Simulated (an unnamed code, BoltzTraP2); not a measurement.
# Band extrema and thermoelectric coefficients of MgO

Aim: where do the bands of MgO have their extrema, how heavy are electrons and holes, and what Seebeck coefficient follows?

Main program and level: unnamed code; DFT PBEsol, scalar-relativistic, plane waves, PAW.

## 1. Starting point

It takes space group P6_3mc (No. 186, hexagonal). The conventional cell has a = 3.308 Å, b = 3.308 Å, c = 4.983 Å, α = 90.00°, β = 90.00°, γ = 120.00°. Mg has 4 O at 1.97 to 1.99 Å nearest. Nearest to O lie 4 Mg at 1.97 to 1.99 Å. Farther neighbours and most contacts between anions are not listed.

## 2. A first look on a coarse mesh

A coarse mesh with broad smearing shows cheaply whether there is a gap and how far the cell is from rest. The later settings follow from it.

Contents of input.yaml:

```yaml
crystal:
  lattice:
    - [3.307787, 0.0, 0.0]
    - [-1.653893, 2.864628, 0.0]
    - [0.0, 0.0, 4.982882]
  atoms:
    - { symbol: Mg, position: [0.333333, 0.666667, 0.00216] }
    - { symbol: Mg, position: [0.666667, 0.333333, 0.50216] }
    - { symbol: O, position: [0.333333, 0.666667, 0.40244] }
    - { symbol: O, position: [0.666667, 0.333333, 0.90244] }
kpoints:
  mp_grid: { grid: [6, 6, 4] }
hamiltonian:
  xc: pbesol
scf:
  occupations: { method: gaussian, width: 0.1 }
output:
  forces: true
  stress: true
  eigenvalues: true
```

Command:

```sh
$ dft run input.yaml --threads 2 --pin off --max-ram 5120MiB --backend cpu --events-out ev --progress --plain --runs-dir out
```

Numbers of over 12 decimals in the logs are rounded to 6 here.

Output:

```text
Warning: the atoms were moved onto the symmetric positions of the space group found under crystal.symmetry.tolerance 1.0e-5 (fractional; no operation is sought that the atoms, as they stand in a round, miss by more than twice it, and no atom is moved by as much as it), and the run uses the moved positions. Before a round's move an operation carried an atom to 3.31e-6 Å from where it should land, the largest such dist [...]
Engine: dft, aarch64-unknown-linux-gnu
Pseudopotentials: kind: paw
Pseudopotential: Mg, paw, valence charge 10, recommended cutoff 420 eV (normal), Mg.paw
Pseudopotential: O, paw, valence charge 6, recommended cutoff 420 eV (normal), O.paw
Functional definition: PBEsol
  exchange = pbesol_x
  correlation = pbesol_c
Crystal: 4 atoms, lattice volume = 47.216 Å³
Basis set: ecut = 420 eV, 929 PW (Γ), exchange–correlation on 48×48×72 points (8 copies of the dense FFT grid, shifted against one another)
Bands: 20, of which v1, the nominal top of the filled ones, is band 16 counted from 1 (15 counted from 0)
Symmetry: 12 space group operations
Space group: P63mc (ITA 186), of the structure as read, at distance tolerance 3.6e-5 Å
k-points: 21 of 144 (time reversal used)
Non-local potential: Mg, projectors of the file, l = 0: 3, l = 1: 2, l = 2: 1
Non-local potential: O, projectors of the file, l = 0: 2, l = 1: 2, l = 2: 1
PAW form: soft (Blöchl's): semilocal exchange-correlation on the pseudo side does not see the compensation charge
PAW frozen core: Mg, regenerated for the run's functional, and the local potential with it (the file was generated under x = pbe(κ = 0.804, μ = 0.219515), c = pbe(β = 0.066725))
PAW frozen core: O, regenerated for the run's functional, and the local potential with it (the file was generated under x = pbe(κ = 0.804, μ = 0.219515), c = pbe(β = 0.066725))
PAW one-centre angular grid: Mg, 110 points (default); XC on 64 Gauss nodes
PAW one-centre angular grid: O, 110 points (default); XC on 64 Gauss nodes
Initial density: superposition of atomic densities (neutral atoms: chi_scale 0, normalization atom), corrected by the library's trained network
Initial wavefunctions: pseudopotential atomic-orbital guess
Functional: x = pbesol(κ = 0.804, μ = 0.123457), c = pbesol(β = 0.046)
SCF iter   1: F=—  HF=-4951.299519 eV  |F-HF|=—  |Δ(HF+E_count)|=         —  Δρ=1.38e-2  dr2=7.81e-2  ethr=1.77e-3  ⟨swp⟩=5.1  Hψ=1917  notcnv=0
preconditioner: auto → Resta (q_TF=auto, 2.557 Å⁻¹)  ε∞=3.4  [insulator: Δε(μ)=3.187 eV  Ē_g=13.909 eV  σ=0.100 eV  W_gap=1.00  n_scr=22 (ndim 8)  ℏωp=21.6 eV  f_vac=0.033  D(μ)=0.00/eV (n_scr^D=0)  ε∞_Penn≈3.4]
SCF iter   2: F=—  HF=-4951.278028 eV  |F-HF|=—  |Δ(HF+E_count)|=   2.15e-2  Δρ=2.79e-3  dr2=1.38e-3  ethr=2.44e-4  ⟨swp⟩=2.0  Hψ=787  notcnv=0
SCF iter   3: F=—  HF=-4951.277679 eV  |F-HF|=—  |Δ(HF+E_count)|=   3.49e-4  Δρ=1.03e-3  dr2=3.60e-4  ethr=4.32e-6  ⟨swp⟩=3.0  Hψ=757  notcnv=0
SCF iter   4: F=—  HF=-4951.277695 eV  |F-HF|=—  |Δ(HF+E_count)|=   1.55e-5  Δρ=2.73e-4  dr2=3.63e-5  ethr=1.12e-6  ⟨swp⟩=2.0  Hψ=732  notcnv=0
SCF iter   5: F=—  HF=-4951.277598 eV  |F-HF|=—  |Δ(HF+E_count)|=   9.66e-5  Δρ=3.69e-5  dr2=7.04e-7  ethr=1.13e-7  ⟨swp⟩=2.4  Hψ=632  notcnv=0
SCF iter   6: F=-4951.277599 eV  HF=-4951.277599 eV  |F-HF|=9.74e-9  |Δ(HF+E_count)|=   7.15e-7  Δρ=4.12e-6  dr2=8.38e-9  ethr=3.13e-10  ⟨swp⟩=5.3  Hψ=1887  notcnv=0
SCF 1 converged in 6 iterations: F = -4951.277599 eV  dr2 = 8.38e-9
  greatest PAW one-centre occupation: 1.000 electrons in one spin orbital (limit 2), on the Mg atom at site 1 (counted from 0), in its partial waves of l = 0
SCF converged after 6 iterations
Free energy (F): -4951.277599 eV
Harris-Foulkes:  -4951.277599 eV  (|F-HF|=9.74e-9)
Internal energy: -4951.277599 eV  (E = F + TS)
E sigma→0 (E₀):  -4951.277599 eV
Fermi energy:    6.622006 eV
--- Per-component energies (eV) ---
  E_band       = -668.111223
  E_kinetic    = 507.013005
  E_local      = -3727.165339  (includes V_loc(G=0)·N_el)
  E_nonlocal   = 288.024374
  E_hartree    = 1325.678366
  E_xc         = -206.226335
  E_vxc        = -265.598919  (∫ρ·V_xc dr)
  E_paw        = -865.822374  (= ΣΔE_a)
  E_vpaw       = -121.748235  (= ΣTr[D̂ρ^β])
  E_aug_tail   = 0.004932  (compensation charges beyond the density's cutoff)
  E_ewald      = -2272.972529
  E_core_change = 0.188300  (= ΣΔE_core)
  E_smearing   = -0.000000  (= −TS)
  E_closure    = -0.000000  (closes the sum)
  Σ components = -4951.277599   (vs F -4951.277599, Δ=0.00e0)
--- Forces (eV/Å), atoms counted from 1 ---
  atom   1  Mg     0.00000000     0.00000000     0.00903109
  atom   2  Mg     0.00000000     0.00000000     0.00903109
  atom   3  O     -0.00000000     0.00000000    -0.00902819
  atom   4  O      0.00000000    -0.00000000    -0.00902819
  max |Σ_I F_I| component: 5.80e-6 eV/Å
--- Stress (GPa, compression-positive) ---
        0.341135      -0.000000       0.000000
       -0.000000       0.341135       0.000000
        0.000000       0.000000       0.352844
  P = ⅓ Tr σ = 0.3450 GPa (3.450 kbar)
--- Band table (eV; the first three rows and the last of 21) ---
  k-point 0: bands = [... 12 lower, 4.1599, 4.5017, 4.5017, 4.9496, 8.2944, 13.3559, 15.1642, 18.9219]
  k-point 1: bands = [... 12 lower, 4.2082, 4.2082, 4.4496, 4.4496, 9.1984, 12.4175, 16.1647, 18.9723]
  k-point 2: bands = [... 12 lower, 4.3278, 4.3278, 4.3278, 4.3278, 10.8246, 10.8246, 18.0432, 18.0432]
  k-point 20: bands = [... 12 lower, 2.8065, 2.8065, 4.5606, 4.5606, 13.2658, 13.2658, 14.7493, 14.7493]
```

Elapsed: 0.87 s, on 2 threads of Arm Neoverse V2, shared host; peak memory 0.28 GiB.

Reading the cycles: dr2 is the Hartree energy of the density residual (eV), the measure of convergence; HF is the Harris–Foulkes estimate of the energy, which meets the free energy F at convergence.

A gap read on the k-mesh alone can miss the band edges.

This step gave:

| Item | Value |
| --- | --- |
| free energy | -4951.2776 eV |
| pressure | 0.3450 GPa |
| energy per atom | -1237.8194 eV |
| volume per atom | 11.80 Å³ |
| VBM k | 0, 0, 0 |
| CBM k | 0, 0, 0 |
| gap on the ground-state mesh | 3.345 eV |
| direct gap on the ground-state mesh | 3.345 eV |

The cell starts near rest (0.3 GPa), and the mesh shows a gap of 3.34 eV.

## 3. Relaxing the structure

Gaps and masses hang on the geometry, which is therefore relaxed at this level first.

input.yaml, the sections that differ from step 2:

```yaml
kpoints:
  mp_grid: { grid: [9, 9, 6] }
scf:
  occupations: { method: gaussian, width: 0.02 }
output:
  forces: true
  stress: true
  eigenvalues: true
  write_density: true
  write_potential: true
  elf: true
  volumetric_format: npy
relax:
  adjacent_minimum: "off"
  f_tol: 0.005
  max_steps: 80
  cell: { stress_tol: 0.05 }
# crystal, hamiltonian: as in step 2
```

Output:

```text
[...]
Crystal: 4 atoms, lattice volume = 47.216 Å³
Basis set: ecut = 420 eV, 929 PW (Γ), exchange–correlation on 48×48×72 points (8 copies of the dense FFT grid, shifted against one another)
Bands: 20, of which v1, the nominal top of the filled ones, is band 16 counted from 1 (15 counted from 0)
Symmetry: 12 space group operations
[...]
k-points: 48 of 486 (time reversal used)
[...]
SCF iter   1: F=—  HF=-4951.299761 eV  |F-HF|=—  |Δ(HF+E_count)|=         —  Δρ=1.38e-2  dr2=7.82e-2  ethr=1.77e-3  ⟨swp⟩=6.1  Hψ=4525  notcnv=0
[...]
SCF iter   6: F=-4951.277959 eV  HF=-4951.277959 eV  |F-HF|=9.65e-9  |Δ(HF+E_count)|=   7.26e-7  Δρ=4.14e-6  dr2=8.50e-9  ethr=3.13e-10  ⟨swp⟩=9.0  Hψ=6714  notcnv=0
SCF 1 converged in 6 iterations: F = -4951.277959 eV  dr2 = 8.50e-9
  Residual-converged pass: ⟨swp⟩=1.0  Hψ=1152  notcnv=0  max |occ|·‖R‖ = 7.0e-9 eV (tolerance 1.0e-8 eV)  dr2=8.50e-9  dr2_onsite=3.71e-10  max |Δocc| = 0.0e0
[...]
relax step   1: F+E_penalty+E_count = -4951.27795884 eV  Δ(F+E_penalty+E_count) = +0.000e0 eV  max|allowed force component| = 9.025e-3 eV/Å  Δτ_max = 0.0000 Å  P = +0.348 GPa  Ω = 47.216 Å³  (6 SCF iters, dr2 threshold 1.00e-7 eV, accepted)
Crystal: 4 atoms, lattice volume = 47.281 Å³
[...]
iter 1 solved again at ethr=3.56e-8 eV; its pass at ethr=3.10e-3 eV (dr2=1.14e-5 eV) is discarded
[...]
SCF iter   4: F=-4951.277878 eV  HF=-4951.277878 eV  |F-HF|=9.10e-9  |Δ(HF+E_count)|=   6.43e-8  Δρ=6.33e-6  dr2=2.04e-8  ethr=9.62e-10  ⟨swp⟩=8.4  Hψ=6086  notcnv=0
SCF 2 converged in 4 iterations: F = -4951.277878 eV  dr2 = 2.04e-8
relax step   2: F+E_penalty+E_count = -4951.27787812 eV  Δ(F+E_penalty+E_count) = +8.072e-5 eV  max|allowed force component| = 1.000e-2 eV/Å  Δτ_max = 0.0006 Å  P = +0.188 GPa  Ω = 47.281 Å³  energy of the carried Pulay correction = -2.108e-4 eV  (4 SCF iters, dr2 threshold 3.08e-7 eV, accepted)
Crystal: 4 atoms, lattice volume = 47.391 Å³
[...]
SCF iter   5: F=-4951.277645 eV  HF=-4951.277645 eV  |F-HF|=2.71e-9  |Δ(HF+E_count)|=   4.41e-8  Δρ=3.35e-6  dr2=5.81e-9  ethr=2.78e-10  ⟨swp⟩=7.0  Hψ=5346  notcnv=0
SCF 3 converged in 5 iterations: F = -4951.277645 eV  dr2 = 5.81e-9
relax step   3: F+E_penalty+E_count = -4951.27764541 eV  Δ(F+E_penalty+E_count) = +2.327e-4 eV  max|allowed force component| = 8.623e-3 eV/Å  Δτ_max = 0.0020 Å  P = -0.056 GPa  Ω = 47.391 Å³  energy of the carried Pulay correction = -5.665e-4 eV  (5 SCF iters, dr2 threshold 8.90e-8 eV, accepted)
[...]
relax step   4: F+E_penalty+E_count = -4951.27767191 eV  Δ(F+E_penalty+E_count) = -2.650e-5 eV  max|allowed force component| = 6.803e-4 eV/Å  Δτ_max = 0.0036 Å  P = -0.004 GPa  Ω = 47.404 Å³  energy of the carried Pulay correction = -6.088e-4 eV  (5 SCF iters, dr2 threshold 9.28e-9 eV, accepted)
[...]
relax step   5: F+E_penalty+E_count = -4951.27832291 eV  Δ(F+E_penalty+E_count) = -6.510e-4 eV  max|allowed force component| = 7.107e-4 eV/Å  Δτ_max = 0.0000 Å  P = +0.022 GPa  Ω = 47.404 Å³  stress off target by 6.78e-2 GPa  SCF on the basis re-selected at this cell (its energy is not comparable with the rows above)  (5 SCF iters)
[...]
relax step   6: F+E_penalty+E_count = -4951.27825457 eV  Δ(F+E_penalty+E_count) = +6.835e-5 eV  max|allowed force component| = 2.187e-3 eV/Å  Δτ_max = 0.0016 Å  P = +0.005 GPa  Ω = 47.428 Å³  energy of the carried Pulay correction = -8.723e-5 eV  (5 SCF iters, dr2 threshold 1.15e-8 eV, accepted)
[...]
SCF iter   5: F=-4951.278349 eV  HF=-4951.278349 eV  |F-HF|=1.73e-11  |Δ(HF+E_count)|=  2.64e-11  Δρ=3.06e-7  dr2=2.35e-11  ethr=1.00e-12  ⟨swp⟩=5.9  Hψ=3993  notcnv=0
SCF 7 converged in 5 iterations: F = -4951.278349 eV  dr2 = 2.35e-11
[...]
relax step   7: F+E_penalty+E_count = -4951.27834906 eV  Δ(F+E_penalty+E_count) = -9.449e-5 eV  max|allowed force component| = 2.237e-3 eV/Å  Δτ_max = 0.0000 Å  P = +0.006 GPa  Ω = 47.428 Å³  stress off target by 1.32e-2 GPa  SCF on the basis re-selected at this cell (its energy is not comparable with the rows above)  (5 SCF iters)
[...]
SCF converged after 5 iterations
Free energy (F): -4951.278349 eV
[...]
Internal energy: -4951.278349 eV  (E = F + TS)
E sigma→0 (E₀):  -4951.278349 eV
Fermi energy:    6.548808 eV
[...]
--- Forces (eV/Å), atoms counted from 1 ---
  atom   1  Mg     0.00000000     0.00000000     0.00223666
  atom   2  Mg    -0.00000000    -0.00000000     0.00223666
  atom   3  O     -0.00000000    -0.00000000    -0.00223815
  atom   4  O      0.00000000     0.00000000    -0.00223815
  max |Σ_I F_I| component: 3.00e-6 eV/Å
--- Stress (GPa, compression-positive) ---
        0.013201       0.000000      -0.000000
        0.000000       0.013201       0.000000
       -0.000000       0.000000      -0.007670
  P = ⅓ Tr σ = 0.0062 GPa (0.062 kbar)
--- Band table (eV; the first three rows and the last of 48) ---
  k-point 0: bands = [... 12 lower, 4.1442, 4.4690, 4.4690, 4.8701, 8.2275, 13.2636, 15.0246, 18.9185]
  k-point 1: bands = [... 12 lower, 4.1651, 4.4463, 4.4463, 4.4721, 8.6728, 12.7702, 15.5417, 18.9329]
  k-point 2: bands = [... 12 lower, 4.2230, 4.2230, 4.3848, 4.3848, 9.6349, 11.8179, 16.5968, 19.0566]
  k-point 47: bands = [... 12 lower, 2.7689, 2.7689, 4.4950, 4.4950, 13.2058, 13.2058, 14.6622, 14.6622]
--- Relaxed structure (5 steps of the walk, 5 accepted, 2 SCFs on fresh bases) ---
  F+E_penalty+E_count = -4951.27834906 eV   max|allowed force component| = 2.237e-3 eV/Å   (the final SCF, on the basis selected at the relaxed cell)
  cell:  # Å, volume = 47.4278 Å³
    - [3.302838, -2.8824317726561034e-7, 0]
    - [-1.651419, 2.860341, 0]
    - [0, 0, 5.020281]
  atoms:
    - { symbol: Mg, position: [0.333333, 0.666667, 0.00371342] }
    - { symbol: Mg, position: [0.666667, 0.333333, 0.503713] }
    - { symbol: O, position: [0.333333, 0.666667, 0.400887] }
    - { symbol: O, position: [0.666667, 0.333333, 0.900887] }
```

Wall time 15 s (2 threads); peak memory 0.35 GiB.

Relaxation path:

```
step  energy less that of the first step (eV)  largest force component (eV/Å)  pressure (GPa)  volume (Å³)
   1                                   0.0000                          0.0090            0.35        47.22
   2                                   0.0001                          0.0100            0.19        47.28
   3                                   0.0003                          0.0086           -0.06        47.39
   4                                   0.0003                          0.0007            0.00        47.40
  5*                                  -0.0004                          0.0007            0.02        47.40
   6                                  -0.0003                          0.0022            0.00        47.43
  7*                                  -0.0004                          0.0022            0.01        47.43
```

Relaxation steps marked * repeat the geometry before them on a plane-wave basis chosen anew for their cell, so energy and pressure can jump there.

The run keeps the 12 symmetry operations that it works with, so distortions that break them were not tested.

| conventional cell, symmetrised | before | after | change |
| --- | --- | --- | --- |
| a (Å) | 3.308 | 3.303 | -0.1 % |
| b (Å) | 3.308 | 3.303 | -0.1 % |
| c (Å) | 4.983 | 5.020 | +0.8 % |
| volume (Å³/atom) | 11.80 | 11.86 | +0.4 % |

This step gave:

```
free energy                         : -4951.2783 eV
pressure                            : 0.006244 GPa
energy per atom                     : -1237.8196 eV
volume per atom                     : 11.86 Å³
gap on the ground-state mesh        : 3.357 eV
direct gap on the ground-state mesh : 3.357 eV
```

ELF in the ac plane at fractional y = 0.333, with atoms of Mg and O within 0.2 Å of it. It is the smooth field of the valence electrons, not physical close to the nuclei.

Values, 21 rows by 14 columns, each cell a mean:
```
0.30 0.06 0.03 0.04 0.16 0.52 0.77 0.82 0.73 0.59 0.65 0.79 0.82 0.71
0.40 0.10 0.03 0.06 0.23 0.60 0.79 0.80 0.63 0.35 0.47 0.73 0.82 0.74
0.44 0.14 0.05 0.07 0.28 0.62 0.78 0.80 0.68 0.49 0.57 0.76 0.81 0.73
0.40 0.15 0.06 0.08 0.27 0.57 0.74 0.81 0.80 0.75 0.77 0.81 0.79 0.67
0.27 0.11 0.05 0.07 0.18 0.42 0.62 0.74 0.80 0.82 0.81 0.78 0.69 0.53
0.13 0.07 0.05 0.05 0.10 0.22 0.38 0.48 0.53 0.54 0.54 0.51 0.44 0.30
0.07 0.06 0.06 0.06 0.07 0.08 0.11 0.13 0.14 0.15 0.14 0.13 0.12 0.10
0.07 0.11 0.15 0.14 0.09 0.05 0.04 0.09 0.20 0.27 0.24 0.15 0.06 0.03
0.12 0.27 0.34 0.33 0.21 0.06 0.08 0.27 0.39 0.38 0.39 0.35 0.16 0.04
0.21 0.46 0.54 0.52 0.36 0.11 0.13 0.35 0.36 0.25 0.30 0.39 0.24 0.06
0.32 0.58 0.64 0.62 0.48 0.17 0.13 0.33 0.36 0.25 0.30 0.38 0.23 0.07
0.43 0.64 0.68 0.67 0.56 0.25 0.10 0.26 0.40 0.38 0.39 0.35 0.15 0.09
0.51 0.65 0.67 0.66 0.59 0.34 0.10 0.11 0.26 0.35 0.32 0.18 0.07 0.16
0.50 0.59 0.63 0.62 0.55 0.38 0.15 0.04 0.05 0.08 0.06 0.04 0.06 0.24
0.40 0.50 0.54 0.52 0.45 0.31 0.16 0.06 0.03 0.02 0.02 0.03 0.09 0.22
0.24 0.34 0.39 0.38 0.30 0.19 0.11 0.06 0.05 0.04 0.04 0.05 0.07 0.13
0.11 0.15 0.18 0.18 0.13 0.09 0.07 0.08 0.09 0.11 0.10 0.08 0.07 0.07
0.06 0.05 0.05 0.05 0.05 0.07 0.12 0.20 0.29 0.33 0.32 0.25 0.16 0.09
0.06 0.03 0.02 0.02 0.05 0.14 0.30 0.47 0.57 0.61 0.60 0.53 0.40 0.22
0.10 0.03 0.02 0.03 0.07 0.26 0.53 0.69 0.76 0.77 0.77 0.73 0.64 0.41
0.18 0.04 0.03 0.03 0.10 0.38 0.68 0.80 0.82 0.80 0.81 0.81 0.77 0.59
```
Columns run along a (3.3 Å), rows up along c (5.0 Å). Atoms in or near the plane, at fractional coordinates: Mg at (0.67, 0.50), O at (0.67, 0.90).

Valence density in the ac plane at fractional y = 0.333, with atoms of Mg and O within 0.2 Å of it. It is the smooth field of the valence electrons, not physical close to the nuclei.

Ten steps, logarithmic in the rise over the least value, from '_' (0 e/Å³) to '@' (29 e/Å³):
```
..__________..::--==++****++==::..
..__________..::--++**##****++--::
..__________..::--++**##****++--::
____________..::--==******++==--..
______________..::--==++++==--::..
______________....::--------::....
________________....::::::::....__
__________________............____
____________________........______
__________________..--====--..____
________________..==**####**--..__
________________::**%%@@@@##++..__
__..........__..--**@@@@@@%%++::__
................::++%%@@@@##==....
..................--**####++--..__
..............____..------::..____
__..........__________..__________
____......________________________
__________________________________
__________________________________
__________________________________
__________________________________
______________________....________
________________......::::....____
______________....::------::::....
____________....::--==++++==--::..
```
Columns run along a (3.3 Å), rows up along c (5.0 Å). Atoms in or near the plane, at fractional coordinates: Mg at (0.67, 0.50), O at (0.67, 0.90).

Electrostatic potential energy in the ac plane at fractional y = 0.333, with atoms of Mg and O within 0.2 Å of it. With pseudopotentials it is smooth inside the atoms' cores, unlike the true potential.

Values in eV, 21 rows by 14 columns, each cell a mean:
```
  5   4   2   3   5   6   3 -14 -30 -39 -36 -24  -4   6
  6   5   4   4   6   7   1 -20 -36 -48 -44 -29  -9   7
  8   7   6   6   8   8   3 -17 -33 -43 -39 -26  -6   8
  9   8   8   8   9   9   7  -5 -22 -30 -27 -14   3   9
  9   9   9   9   9   9   9   7   1  -6  -3   4   8   9
  9   9   9   9   9   9   8   7   5   5   5   6   7   8
  8   9   9   9   9   7   5   3   0  -2  -1   1   4   7
  7   9   9   9   8   6   2  -5 -14 -22 -19  -9  -1   4
  6   9   9   9   8   4  -3 -19 -41 -53 -49 -31 -10   1
  6   8   9   9   7   3  -8 -32 -52 -55 -55 -45 -18  -1
  6   8   9   9   7   3  -8 -32 -52 -55 -55 -45 -18  -1
  7   8   9   9   8   4  -3 -20 -42 -53 -49 -32 -10   1
  8   9  10   9   8   6   2  -6 -17 -25 -22 -11  -1   4
  9  10  10  10   9   8   5   2  -1  -3  -2   1   4   7
  9  10  10  10  10   9   8   6   4   4   4   5   7   8
  9  10  10  10   9   9   9   8   7   7   7   8   8   9
  9   8   8   8   9   9   9   9   9   9   9   9   9   9
  7   6   6   6   7   8   9  10  10  10  10  10   9   9
  6   5   4   4   5   7   9   9  10  10  10  10   9   8
  5   3   2   2   4   6   8   9   6   3   4   8   9   8
  5   3   1   2   4   6   7   1 -12 -20 -17  -5   6   7
```
Columns run along a (3.3 Å; values clipped at the 3rd and 97th percentile), rows up along c (5.0 Å). Atoms in or near the plane, at fractional coordinates: Mg at (0.67, 0.50), O at (0.67, 0.90).

(Continued in part 2 of 4.)

[Launcher and loader lines and one remark on files are left out of these logs.]

[Logs are printed without paths, hosts, clocks, repeated set-up lines and the standing remarks that a program may print on its own settings, such as how far it seeks lower states.]

[Hosts, paths, dates, database ids (printed as entryN), source tags and the programs' standing remarks are cut or masked in the printed files.]
